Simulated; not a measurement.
**Charge state −1 of V_B in BP (F-43m)**

Aim: the structure, spin and electronic states of V_B in BP (F-43m) with charge −1. The model is a cell of 54 host atoms with 1 B taken out.

Method: plane-wave PAW DFT, r2SCAN; relaxation and single points of a defect supercell at fixed charge in a uniform background.

### Step 1. Set-up

The cell holds 53 atoms: 26 B and 27 P. Cell: a = 9.479 Å, b = 9.479 Å, c = 9.479 Å, α = 60.0°, β = 60.0°, γ = 60.0°. It derives from BP (space group F-43m). Nearest the centre at fractional (0.667, 0.333, 0.667): P22 at 1.93 Å, P40 at 1.93 Å, P28 at 1.93 Å, P24 at 1.93 Å, B41 at 3.16 Å, B37 at 3.16 Å, B35 at 3.16 Å, B43 at 3.16 Å. The cell carries charge −1.

Structure file:

```xyz
53
Lattice="0.0000 6.7025 6.7025 6.7025 0.0000 6.7025 6.7025 6.7025 0.0000" Properties=species:S:1:pos:R:3 pbc="T T T"
B     0.0000    0.0000    0.0000
P     3.3512    3.3512    3.3512
B     2.2342    2.2342    0.0000
P     5.5854    5.5854    3.3512
B     4.4683    4.4683    0.0000
P     7.8196    7.8196    3.3512
B     2.2342    0.0000    2.2342
P     5.5854    3.3512    5.5854
B     4.4683    2.2342    2.2342
P     7.8196    5.5854    5.5854
B     6.7025    4.4683    2.2342
P    10.0537    7.8196    5.5854
B     4.4683    0.0000    4.4683
P     7.8196    3.3512    7.8196
B     6.7025    2.2342    4.4683
P    10.0537    5.5854    7.8196
B     8.9367    4.4683    4.4683
P    12.2879    7.8196    7.8196
B     0.0000    2.2342    2.2342
P     3.3512    5.5854    5.5854
B     2.2342    4.4683    2.2342
P     5.5854    7.8196    5.5854
B     4.4683    6.7025    2.2342
P     7.8196   10.0537    5.5854
B     2.2342    2.2342    4.4683
P     5.5854    5.5854    7.8196
B     4.4683    4.4683    4.4683
P     7.8196    7.8196    7.8196
B     6.7025    6.7025    4.4683
P    10.0537   10.0537    7.8196
B     4.4683    2.2342    6.7025
P     7.8196    5.5854   10.0537
B     6.7025    4.4683    6.7025
P    10.0537    7.8196   10.0537
B     8.9367    6.7025    6.7025
P    12.2879   10.0537   10.0537
B     0.0000    4.4683    4.4683
P     3.3512    7.8196    7.8196
B     2.2342    6.7025    4.4683
P     5.5854   10.0537    7.8196
B     4.4683    8.9367    4.4683
P     7.8196   12.2879    7.8196
B     2.2342    4.4683    6.7025
P     5.5854    7.8196   10.0537
B     4.4683    6.7025    6.7025
P     7.8196   10.0537   10.0537
P    10.0537   12.2879   10.0537
B     4.4683    4.4683    8.9367
P     7.8196    7.8196   12.2879
B     6.7025    6.7025    8.9367
P    10.0537   10.0537   12.2879
B     8.9367    8.9367    8.9367
P    12.2879   12.2879   12.2879
```

The host's dielectric constants go in as inputs: 9.31 for the electrons alone, 9.42 with the ions, computed on the host (DFPT, PBEsol, on the r2SCAN cell), and a cell off the functional's own equilibrium shifts the ionic part.

The relaxed host is scaled by −1.5 % along all axes; the dielectric constants are those of the unstrained host.

The cell's shortest repeat is 9.5 Å.

### Step 2. Geometry, r2SCAN

Random displacements of about 0.05 Å break the site symmetry at the start, so that the relaxation can reach a distorted minimum if there is one. Forces are taken on a 2×2×2 shifted mesh. The cell holds 1 electron more than the neutral one, with a uniform background that keeps it neutral on the whole.

qm1.relax/input.yaml reads:

```yaml
crystal:
  lattice:
    - [0.0, 2.23416263, 2.23416263]
    - [2.23416263, 0.0, 2.23416263]
    - [2.23416263, 2.23416263, 0.0]
  atoms:
    - { symbol: B, position: [0.0, 0.0, 0.0] }
    - { symbol: P, position: [0.75, 0.75, 0.75] }
  supercell: [3, 3, 3]
  defects: [{ vacancy: 46 }]
total_charge: -1
basis:
  ecutwfc: 500
  xc_grid: 2
hamiltonian:
  xc: r2scan
  pseudopotentials: { kind: paw, paw: { folder: soft_1 } }
kpoints:
  mp_grid: { grid: [2, 2, 2], shift: [0.5, 0.5, 0.5] }
scf:
  occupations: { method: fixed }
  max_iter: 80
output:
  forces: true
  charged_corrections: { epsilon: 9.31, static_epsilon: 9.42 }
relax:
  f_tol: 0.02
  max_steps: 80
  random_displacement: { amplitude: 0.05, seed: 8798 }
checkpoint:
  write: "../qm1.relax.run"
  compress: false
  write_wavefunctions: true
  write_every: 100000
```

On the command line:

```sh
> dft run input.yaml --threads 8 --pin off --max-ram 15073MiB --backend cpu --events-out ev --progress --plain --runs-dir out
```

Numbers of over 12 decimals in the logs are rounded to 6 here.

The log of the run:

```text
[... repeated set-up lines and file paths are left out, and long positions are rounded to six places ...]
Engine: dft, x86_64-unknown-linux-gnu
Pseudopotentials: kind: paw
Pseudopotential: B, paw, valence charge 3, recommended cutoff 500 eV (meta_gga), soft_1/B.paw
Pseudopotential: P, paw, valence charge 5, recommended cutoff 500 eV (meta_gga), soft_1/P.paw
Functional definition: r2SCAN
  parameter k0 = 0.174
  parameter k1 = 0.065
  parameter a1 = 4.9479
  exchange = r2scan_x(k0 = k0, k1 = k1, a1 = a1)
  correlation = r2scan_c
Crystal: 53 atoms, lattice volume = 602.196 Å³
Basis set: ecut = 500 eV, 15353 PW (Γ), exchange–correlation on 144×144×144 points (8 copies of the dense FFT grid, shifted against one another)
Bands: 160, of which v1, the nominal top of the filled ones, is band 107 counted from 1 (106 counted from 0)
Symmetry: 1 space group operations
k-points: 4 of 8 (time reversal used)
Non-local potential: B, projectors of the file, l = 0: 2, l = 1: 2, l = 2: 1
Non-local potential: P, projectors of the file, l = 0: 2, l = 1: 2, l = 2: 1
PAW form: soft (Blöchl's): semilocal exchange-correlation on the pseudo side does not see the compensation charge
PAW frozen core: B, regenerated for the run's functional (the file was generated under x = pbe(κ = 0.804, μ = 0.219515), c = pbe(β = 0.066725))
PAW frozen core: P, regenerated for the run's functional (the file was generated under x = pbe(κ = 0.804, μ = 0.219515), c = pbe(β = 0.066725))
PAW one-centre angular grid: B, 302 points (default); XC on 223 of its mesh's 2233 points in the sphere
PAW one-centre angular grid: P, 302 points (default); XC on 160 Gauss nodes
Initial density: superposition of atomic densities (chi_scale 0.1, normalization cell, long waves kept (reshape's long-wave potential 0.02 eV rms))
Initial wavefunctions: pseudopotential atomic-orbital guess
Functional: x = r2scan, c = r2scan; τ floored in thin density (d = 2e-4 eV/Å³)
SCF iter   1: F=—  HF=-24588.919021 eV  |F-HF|=—  |Δ(HF+E_count)|=         —  Δρ=9.09e-2  dr2=5.46e1  dr2_τ=6.42e0  ethr=3.10e-3  ⟨swp⟩=5.5  Hψ=2290  notcnv=0  defer=200
preconditioner: auto → Resta (q_TF=auto, 2.296 Å⁻¹)  ε∞=4.5  [insulator: Δε(μ)=0.099 eV  Ē_g=11.859 eV  n_scr=112 (ndim 8)  ℏωp=22.1 eV  f_vac=0.000  ε∞_Penn≈4.5]
SCF iter   2: F=—  HF=-24578.597205 eV  |F-HF|=—  |Δ(HF+E_count)|=    1.03e1  Δρ=4.46e-2  dr2=1.16e1  dr2_τ=2.63e-1  ethr=3.10e-3  ⟨swp⟩=3.0  Hψ=1131  notcnv=0  defer=202
SCF iter   3: F=—  HF=-24577.352317 eV  |F-HF|=—  |Δ(HF+E_count)|=    1.24e0  Δρ=9.64e-3  dr2=7.30e-1  dr2_τ=2.11e-2  ethr=3.10e-3  ⟨swp⟩=2.0  Hψ=792  notcnv=0  defer=201
SCF iter   4: F=—  HF=-24577.447310 eV  |F-HF|=—  |Δ(HF+E_count)|=   9.50e-2  Δρ=8.94e-3  dr2=1.39e0  dr2_τ=1.85e-2  ethr=3.41e-4  ⟨swp⟩=3.8  Hψ=1106  notcnv=0  defer=204
SCF iter   5: F=—  HF=-24577.370669 eV  |F-HF|=—  |Δ(HF+E_count)|=   7.66e-2  Δρ=2.92e-3  dr2=1.13e-1  dr2_τ=1.87e-3  ethr=3.41e-4  ⟨swp⟩=3.0  Hψ=605  notcnv=0  defer=204
SCF iter   6: F=—  HF=-24577.362576 eV  |F-HF|=—  |Δ(HF+E_count)|=   8.09e-3  Δρ=1.21e-3  dr2=1.99e-2  dr2_τ=1.92e-4  ethr=5.30e-5  ⟨swp⟩=2.2  Hψ=621  notcnv=0  defer=204
SCF iter   7: F=—  HF=-24577.361586 eV  |F-HF|=—  |Δ(HF+E_count)|=   9.89e-4  Δρ=4.55e-4  dr2=3.04e-3  dr2_τ=4.64e-5  ethr=9.32e-6  ⟨swp⟩=3.5  Hψ=628  notcnv=0  defer=204
SCF iter   8: F=—  HF=-24577.361436 eV  |F-HF|=—  |Δ(HF+E_count)|=   1.50e-4  Δρ=3.85e-4  dr2=2.32e-3  dr2_τ=2.59e-5  ethr=1.42e-6  ⟨swp⟩=2.0  Hψ=640  notcnv=0  defer=204
SCF iter   9: F=—  HF=-24577.361301 eV  |F-HF|=—  |Δ(HF+E_count)|=   1.35e-4  Δρ=1.38e-4  dr2=2.70e-4  dr2_τ=2.95e-6  ethr=1.08e-6  ⟨swp⟩=2.0  Hψ=473  notcnv=0  defer=204
SCF iter  10: F=-24577.361284 eV  HF=-24577.361285 eV  |F-HF|=1.45e-6  |Δ(HF+E_count)|=   1.58e-5  Δρ=2.61e-5  dr2=5.00e-6  dr2_τ=2.80e-7  ethr=4.67e-9  ⟨swp⟩=4.0  Hψ=2179  notcnv=0
SCF 1 converged in 10 iterations: F = -24577.361284 eV  dr2 = 5.00e-6
  greatest PAW one-centre occupation: 0.780 electrons in one spin orbital (limit 2), on the P atom at site 39 (counted from 0), in its partial waves of l = 0
relax step   1: F+E_penalty+E_count = -24577.36128368 eV  Δ(F+E_penalty+E_count) = +0.000e0 eV  max|allowed force component| = 1.821e0 eV/Å  Δτ_max = 0.0000 Å  (10 SCF iters, dr2 threshold 1.00e-5 eV, accepted)
[... the SCF cycles and remarks between the steps are left out from here to the last step ...]
relax step   2: F+E_penalty+E_count = -24578.62773008 eV  Δ(F+E_penalty+E_count) = -1.266e0 eV  max|allowed force component| = 1.030e0 eV/Å  Δτ_max = 0.1012 Å  (5 SCF iters, dr2 threshold 1.00e-4 eV, accepted)
relax step   3: F+E_penalty+E_count = -24578.97611857 eV  Δ(F+E_penalty+E_count) = -3.484e-1 eV  max|allowed force component| = 1.638e-1 eV/Å  Δτ_max = 0.0468 Å  (5 SCF iters, dr2 threshold 6.63e-5 eV, accepted)
relax step   4: F+E_penalty+E_count = -24578.89361037 eV  Δ(F+E_penalty+E_count) = +8.251e-2 eV  max|allowed force component| = 7.425e-1 eV/Å  Δτ_max = 0.1018 Å  (12 SCF iters, dr2 threshold 1.68e-6 eV, rejected (line search))
relax step   5: F+E_penalty+E_count = -24578.98323710 eV  Δ(F+E_penalty+E_count) = -7.119e-3 eV  max|allowed force component| = 2.733e-2 eV/Å  Δτ_max = 0.0188 Å  (8 SCF iters, accepted)
relax step   6: F+E_penalty+E_count = -24578.98346428 eV  Δ(F+E_penalty+E_count) = -2.272e-4 eV  max|allowed force component| = 1.211e-2 eV/Å  Δτ_max = 0.0030 Å  (5 SCF iters, accepted)
SCF iter   1: F=—  HF=-24578.983692 eV  |F-HF|=—  |Δ(HF+E_count)|=         —  Δρ=7.27e-5  dr2=4.69e-5  dr2_τ=7.89e-6  ethr=1.67e-7  ⟨swp⟩=4.8  Hψ=1299  notcnv=0  defer=204
SCF iter   2: F=—  HF=-24578.983495 eV  |F-HF|=—  |Δ(HF+E_count)|=   1.97e-4  Δρ=3.27e-5  dr2=5.57e-6  dr2_τ=2.41e-7  ethr=2.19e-8  ⟨swp⟩=2.8  Hψ=951  notcnv=0  defer=203
SCF iter   3: F=—  HF=-24578.983495 eV  |F-HF|=—  |Δ(HF+E_count)|=   2.21e-7  Δρ=1.80e-5  dr2=1.37e-6  dr2_τ=1.72e-8  ethr=2.60e-9  ⟨swp⟩=2.8  Hψ=763  notcnv=0  defer=203
SCF iter   4: F=—  HF=-24578.983495 eV  |F-HF|=—  |Δ(HF+E_count)|=   1.14e-7  Δρ=3.43e-6  dr2=1.32e-7  dr2_τ=4.19e-9  ethr=6.41e-10  ⟨swp⟩=2.8  Hψ=991  notcnv=0  defer=203
SCF iter   5: F=-24578.983495 eV  HF=-24578.983495 eV  |F-HF|=4.20e-9  |Δ(HF+E_count)|=   1.01e-9  Δρ=1.41e-6  dr2=1.62e-8  dr2_τ=3.64e-10  ethr=4.67e-11  ⟨swp⟩=5.0  Hψ=1731  notcnv=0
SCF 7 converged in 5 iterations: F = -24578.983495 eV  dr2 = 1.62e-8
relax step   7: F+E_penalty+E_count = -24578.98349464 eV  Δ(F+E_penalty+E_count) = -3.036e-5 eV  max|allowed force component| = 4.779e-3 eV/Å  Δτ_max = 0.0013 Å  (5 SCF iters, accepted)
NSCF: frozen V_eff on 4 k-points
the band table was solved once a step of the walk had ended and its energy, with any forces and stress, was formed, with the checks that follow a solve (3954 applications of the Hamiltonian). They found nothing against the state; [...]
iter 1 solved again at ethr=7.60e-12 eV; its pass at ethr=3.10e-3 eV (dr2=1.63e-8 eV) is discarded
SCF iter   1: F=—  HF=-24578.983495 eV  |F-HF|=—  |Δ(HF+E_count)|=         —  Δρ=1.41e-6  dr2=1.62e-8  dr2_τ=3.64e-10  ethr=7.60e-12  ⟨swp⟩=1.0  Hψ=1776  notcnv=0
SCF iter   2: F=-24578.983495 eV  HF=-24578.983495 eV  |F-HF|=1.30e-9  |Δ(HF+E_count)|=   1.42e-9  Δρ=7.50e-7  dr2=2.82e-9  dr2_τ=8.55e-11  ethr=7.56e-12  ⟨swp⟩=4.0  Hψ=1290  notcnv=0
SCF 8 converged in 2 iterations: F = -24578.983495 eV  dr2 = 2.82e-9
NSCF: frozen V_eff on 4 k-points
the band table was solved once a step of the walk had ended and its energy, with any forces and stress, was formed, with the checks that follow a solve (2414 applications of the Hamiltonian). They found nothing against the state; [...]
SCF converged after 2 iterations
Free energy (F): -24578.983495 eV
Harris-Foulkes:  -24578.983495 eV  (|F-HF|=1.30e-9)
Internal energy: -24578.983495 eV  (E = F + TS)
E sigma→0 (E₀):  -24578.983495 eV
Fermi energy:    10.427070 eV
--- Per-component energies (eV) ---
  E_band       = 582.684938
  E_kinetic    = 3277.098644
  E_local      = -1576.234214  (includes V_loc(G=0)·N_el)
  E_nonlocal   = 1051.367035
  E_hartree    = 456.583998
  E_xc         = -2735.291430
  E_vxc        = -2939.189474  (∫ρ·V_xc dr)
  E_paw        = -17356.128775  (= ΣΔE_a)
  E_vpaw       = -277.027811  (= ΣTr[D̂ρ^β])
  E_aug_tail   = 0.000007  (compensation charges beyond the density's cutoff)
  E_vtau       = 133.502732  (kinetic-family band-sum trace: ∫τ·v_τ [+ j·A + Jᵃ·Aᵃ] dr)
  E_ewald      = -7693.446522
  E_core_change = -2.932238  (= ΣΔE_core)
  E_smearing   = -0.000000  (= −TS)
  E_closure    = 0.000000  (closes the sum)
  E_deformation_potential = -16.774500  (in the stress; not in F)
  Σ components = -24578.983495   (vs F -24578.983495, Δ=0.00e0)
--- Forces (eV/Å), atoms counted from 1 ---
  atom   1  B      0.00003216    -0.00010894     0.00004929
  atom   2  P     -0.00072091     0.00109510     0.00083766
  [... 2 atoms left out ...]
  atom   5  B      0.00151016    -0.00080237    -0.00050848
  [... 5 atoms left out ...]
  atom  11  B      0.00078787     0.00003948     0.00040635
  [... 10 atoms left out ...]
  atom  22  P     -0.00133596    -0.00085806    -0.00227003
  [... 1 atom left out ...]
  atom  24  P     -0.00475758     0.00102674    -0.00233423
  atom  25  B      0.00084780    -0.00079572    -0.00044722
  [... 2 atoms left out ...]
  atom  28  P     -0.00147800     0.00056572     0.00353501
  [... 6 atoms left out ...]
  atom  35  B      0.00068730    -0.00046555    -0.00062423
  [... 4 atoms left out ...]
  atom  40  P      0.00046693    -0.00095474     0.00058209
  [... 2 atoms left out ...]
  atom  43  B      0.00076469    -0.00005067     0.00169821
  [... 8 atoms left out ...]
  atom  52  B      0.00067691    -0.00014219     0.00018824
  [... 1 atom left out ...]
  max |Σ_I F_I| component: 1.28e-3 eV/Å
--- Charged-cell corrections in eV (Makov–Payne, q = -1.000 e, ε = 9.420) ---
  F (periodic)     = -24578.983495  (uncorrected; the corrections below are reported, never added to it)
  E_corr1          = +0.261415  (monopole, q²α_M/2εL)
  F Makov-Payne    = -24578.722079  (F + E_corr1; no measured alignment; for a localised charge, not one spread in a band: unchecked)
  no potential alignment in this run, which stands beside a crystal: run the host's input off dft write-host-input, and read the two finished runs by dft place-levels (neither reads a slab, a wire or a sheet, whose cell leaves a vacuum)
--- Band table (eV) ---
  k-point 0: bands = ["-6.8545", "-5.7887", "-5.1350", "-5.1305", [... 152 left out ...] "16.0432", "16.0848", "16.1318", "16.3244"]
  k-point 1: bands = ["-6.5091", "-6.1297", "-5.7907", "-5.4552", [... 152 left out ...] "16.1360", "16.1670", "16.2193", "16.3352"]
  [... further k-points left out ...]
--- Relaxed structure (7 steps of the walk, 6 accepted, 0 SCFs on fresh bases) ---
  F+E_penalty+E_count = -24578.98349464 eV   max|allowed force component| = 4.779e-3 eV/Å
  atoms:
    - { symbol: B, position: [0.000393, -0.000782, 0.000548] }
    - { symbol: P, position: [0.249753, 0.249587, 0.249992] }
    [... 2 atoms left out ...]
    - { symbol: B, position: [-7.342407134676595e-5, -0.001220, 0.667990] }
    [... 5 atoms left out ...]
    - { symbol: B, position: [-0.000419, 0.330758, 0.667851] }
    [... 10 atoms left out ...]
    - { symbol: P, position: [0.584336, 0.259331, 0.580747] }
    [... 1 atom left out ...]
    - { symbol: P, position: [0.594431, 0.251931, 0.908020] }
    - { symbol: B, position: [0.340004, 0.333114, -0.005628] }
    [... 2 atoms left out ...]
    - { symbol: P, position: [0.579813, 0.576462, 0.584850] }
    [... 6 atoms left out ...]
    - { symbol: B, position: [0.332124, 0.667027, 0.665219] }
    [... 4 atoms left out ...]
    - { symbol: P, position: [0.908433, 0.246632, 0.594821] }
    [... 2 atoms left out ...]
    - { symbol: B, position: [0.667667, 0.332250, 0.000868] }
    [... 8 atoms left out ...]
    - { symbol: B, position: [0.663993, 0.663920, 0.665276] }
    [... 1 atom left out ...]
```

The job ended after 86 s (8 threads of Intel Xeon Platinum 8375C at 2.90GHz (Ice Lake), shared host; peak memory 3 GiB).

Step by step:

| step | energy less that of the first step (eV) | largest force component (eV/Å) |
| --- | --- | --- |
| 1 | 0.0000 | 1.8207 |
| 2 | -1.2664 | 1.0303 |
| 3 | -1.6148 | 0.1638 |
| 4 | -1.5323 | 0.7425 |
| 5 | -1.6220 | 0.0273 |
| 6 | -1.6222 | 0.0121 |
| 7 | -1.6222 | 0.0048 |

Relaxation step 4 was tried and not accepted.

The atoms that moved most (Å, from the sites as typed, ahead of the random displacement, the mean shift of all atoms taken out):

| atom | dx | dy | dz | length |
| --- | --- | --- | --- | --- |
| P24 | -0.043 | 0.020 | 0.091 | 0.102 |
| P40 | 0.057 | 0.025 | -0.074 | 0.097 |
| P22 | 0.047 | -0.007 | 0.073 | 0.087 |
| P28 | -0.034 | -0.010 | -0.066 | 0.075 |
| B25 | -0.037 | 0.011 | 0.047 | 0.061 |
| B9 | 0.038 | 0.012 | -0.045 | 0.060 |
| B52 | -0.026 | -0.024 | -0.033 | 0.048 |
| B41 | 0.020 | -0.028 | 0.028 | 0.044 |

The largest force component ends at 0.0048 eV/Å, within the tolerance of 0.02 eV/Å. The energy fell by 1.62 eV, counted from the randomly displaced start.

Neighbours of the ideal centre at the end:

| atom | distance (Å) |
| --- | --- |
| P24 | 1.869 |
| P40 | 1.873 |
| P22 | 1.876 |
| P28 | 1.883 |
| B9 | 3.100 |
| B25 | 3.101 |
| B52 | 3.114 |
| B41 | 3.130 |
| B37 | 3.138 |
| B50 | 3.149 |
| B11 | 3.149 |
| B29 | 3.160 |
| B5 | 3.165 |
| B35 | 3.167 |
| B43 | 3.167 |
| B45 | 3.174 |

[end of part 1 of 2]

[Logs are printed without paths, hosts, clocks, repeated set-up lines and the standing remarks that a program may print on its own settings, such as how far it seeks lower states.]

[Hosts, paths, dates, database ids (printed as entryN), source tags and the programs' standing remarks are cut or masked in the printed files.]

[A defect's name tells the site on which it was built; relaxed atoms can leave that site.]

[For some hosts the program warned that the k-mesh of the response run may be too coarse for force constants and the static dielectric constant; such warnings are not shown here.]
